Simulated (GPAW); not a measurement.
**RbCl (Fm-3m): G0W0 with GPAW, start to end**

Aim: the G0W0 gap of RbCl (Fm-3m) on PBE, step by step.

Main program and level: GPAW 26.7.0; PBE and many-body steps on it, plane waves.

Most raw output is cut from this account.

## 1. The starting structure

Symmetry: Fm-3m, No. 225, cubic system. Conventional cell: a = 6.579 Å, b = 6.579 Å, c = 6.579 Å, α = 90.00°, β = 90.00°, γ = 90.00°. Nearest to Rb lie 6 Cl at 3.29 Å. Nearest to Cl lie 6 Rb at 3.29 Å. Farther neighbours and most contacts between anions are not listed.

Structure file:

```cif
data_structure
_symmetry_space_group_name_H-M 'Fm-3m'
_symmetry_Int_Tables_number 225
_cell_length_a 6.5790
_cell_length_b 6.5790
_cell_length_c 6.5790
_cell_angle_alpha 90.000
_cell_angle_beta 90.000
_cell_angle_gamma 90.000
_cell_volume 284.76
loop_
_atom_site_label
_atom_site_type_symbol
_atom_site_symmetry_multiplicity
_atom_site_Wyckoff_symbol
_atom_site_fract_x
_atom_site_fract_y
_atom_site_fract_z
_atom_site_occupancy
Rb1 Rb 4 a 0.00000 0.00000 0.00000 1
Cl1 Cl 4 b 0.50000 0.00000 0.00000 1
```

The cell and positions come from the Crystallography Open Database and are kept as given unless a step says otherwise.

## 2. Ground state

This step: GPAW 26.7.0; DFT, PBE, plane waves, PAW.

The ground-state density comes first.

run.py

```python
import json
import numpy as np
from gpaw.mpi import world
from ase import Atoms
from gpaw import GPAW, PW, FermiDirac

atoms = Atoms(['Rb', 'Cl'],
    cell=[[0.0000000000, 3.2895000000, 3.2895000000],
      [3.2895000000, 0.0000000000, 3.2895000000],
      [3.2895000000, 3.2895000000, 0.0000000000]],
    scaled_positions=[[0.0000000000, 0.0000000000, 0.0000000000],
      [0.5000000000, 0.5000000000, 0.5000000000]],
    pbc=(True, True, True))
calc = GPAW(mode=PW(450),
    xc='PBE',
    kpts={'size': (6, 6, 6), 'gamma': True},
    occupations=FermiDirac(0.001),
    nbands=-7,
    convergence={'density': 1e-6, 'bands': -3},
    maxiter=100,
    txt='gs.txt')
atoms.calc = calc
res = {'energy': atoms.get_potential_energy()}
kpts = calc.get_ibz_k_points()
res['kpts'] = kpts
res['eigenvalues'] = [calc.get_eigenvalues(kpt=k) for k in range(len(kpts))]
res['n_electrons'] = calc.get_number_of_electrons()
calc.write('gs.gpw')

if world.rank == 0:
    with open('result.json', 'w') as f:
        json.dump(res, f, default=lambda x: x.tolist())
```

Launch:

```console
mpirun -n 8 gpaw python run.py
```

It took 4.5 s on 8 MPI ranks of Intel Xeon 6975P-C (Granite Rapids), shared host; peak memory 1.3 GiB; 33 s of CPU time.

This step gave:

| Property | Result |
| --- | --- |
| total energy | -6.598 eV |
| gap | 5.005 eV |
| k of the valence top | 0, 0, 0 |
| k of the conduction bottom | 0, 0, 0 |
| least direct gap | 5.005 eV |

The gap is direct, at Γ.

## 3. Empty states on the mesh, 4×4×4 mesh, 384 bands

The sums over transitions need many empty states on a uniform mesh; this step solves for them.

run.py

```python
import json
import numpy as np
from gpaw.mpi import world
from gpaw import GPAW

calc = GPAW('gs.gpw').fixed_density(kpts={'size': (4, 4, 4), 'gamma': True},
    parallel={'domain': 1, 'band': 1},
    txt='nscf.txt')
calc.diagonalize_full_hamiltonian(nbands=384)
calc.write('full.gpw', mode='all')
res = {}
kpts = calc.get_ibz_k_points()
res['kpts'] = kpts
res['eigenvalues'] = [calc.get_eigenvalues(kpt=k) for k in range(len(kpts))]
res['n_electrons'] = calc.get_number_of_electrons()

if world.rank == 0:
    with open('result.json', 'w') as f:
        json.dump(res, f, default=lambda x: x.tolist())
```

Launch:

```console
mpirun -n 8 gpaw python run.py
```

Run time: 5.9 s. Hardware: 8 MPI ranks; peak memory 2.5 GiB.

Numbers from this step:

- gap: 5.005 eV
- k of the valence top: 0, 0, 0
- k of the conduction bottom: 0, 0, 0
- least direct gap: 5.005 eV
- k points computed: 8
- lowest point of the top converged band, above the valence top: 170.6906 eV

On this mesh the gap is 5.005 eV.

## 4. Screening and self-energy, 4×4×4 mesh, 374 bands, screening to 175 eV

G0W0 replaces the xc potential by the self-energy, built once from these orbitals. Only a window of levels is corrected, while the sums run over the empty bands that the input names.

This step: G0W0 on PBE, plane waves, PAW.

run.py

```python
import json
import numpy as np
from gpaw.mpi import world
from gpaw.response.g0w0 import G0W0

gw = G0W0('full.gpw',
    filename='gw',
    kpts=[0],
    bands=(6, 10),
    ecut=175,
    nbands=374,
    integrate_gamma='WS',
    ppa=True)
gw.calculate()
res = {mode: {k: v for k, v in r.items() if k != 'sigma_eskwn'}
       for mode, r in gw.all_results.items()}

if world.rank == 0:
    with open('result.json', 'w') as f:
        json.dump(res, f, default=lambda x: x.tolist())
```

Launch:

```console
mpirun -n 8 gpaw python run.py
```

Elapsed: 2 min, on 8 MPI ranks; peak memory 2.7 GiB.

This step gave:

* G0W0 gap on the points computed: 7.705 eV
* least direct G0W0 gap on the computed points: 7.705 eV
* Z at the valence top: 0.7884
* Z at the conduction bottom: 0.8810
* starting gap on the mesh: 5.005 eV
* k of the valence top: 0, 0, 0
* k of the conduction bottom: 0, 0, 0

The gap on the mesh goes from 5.01 eV to 7.70 eV, a correction of +2.70 eV.

Limits: finite bands, cutoff and mesh; no spin-orbit coupling. v1 is the top filled band, c1 the lowest empty one. Levels before and after the correction, in eV, zero at the valence-band top of each column:

```csv
,conduction bottom,valence top
Kohn-Sham,5.01,0.00
G0W0,7.70,0.00
```

|  | level | energy (eV) |
| --- | --- | --- |
| Kohn-Sham | Γ v2-v1 | 0.000 |
| Kohn-Sham | Γ c1 | 5.005 |
| Kohn-Sham | Γ c2 | 7.987 |
| G0W0 | Γ v2-v1 | 0.000 |
| G0W0 | Γ c1 | 7.705 |
| G0W0 | Γ c2 | 11.271 |

## 5. Where the time went

Times are wall times on 8 MPI ranks of Intel Xeon 6975P-C (Granite Rapids), shared host, good to a factor of about two.

```csv
step,time,share,memory (GiB)
ground state,4.5 s,4 %,1.3
empty states on the mesh,5.9 s,5 %,2.5
screening and self-energy,2 min,92 %,2.7
```

## 6. What came out

```json
{
 "PBE gap": "5.01 eV, direct",
 "G0W0 gap on the mesh": "7.70 eV",
 "GW settings": "4×4×4 mesh, 374 bands, screening to 175 eV, Godby-Needs plasmon pole",
 "known limits": "not at the basis limit; no spin-orbit coupling"
}
```

G0W0 moves the gap on the mesh from 5.01 eV to 7.70 eV (+2.70 eV), with Z of 0.79 and 0.88 at the edges. Only 1 of the mesh's irreducible points was corrected, so a valley elsewhere could overtake. The dearest step here is «screening and self-energy». Bands and cutoff are finite, so the gap is not at the basis limit. The miss can reach some tenths of an eV and take either sign; the mesh is an error of its own. These stock PAW sets were not made for GW. In the G0W0 run levels were corrected at 1 k point alone, so a gap called «on the mesh» is the least over those, and an edge elsewhere would be missed. The many-body steps are scalar-relativistic: spin-orbit coupling is not in them.

[Paths, hosts, dates, memory and timing lines, banners, echoed tables and standing remarks are left out of the program output.]

[Logs are printed without paths, hosts, clocks, repeated set-up lines and the standing remarks that a program may print on its own settings, such as how far it seeks lower states.]

[Runs of the session that timed out or met a known fault of the program may be left out.]

[Hosts, paths, dates, database ids (printed as entryN), source tags and the programs' standing remarks are cut or masked in the printed files.]
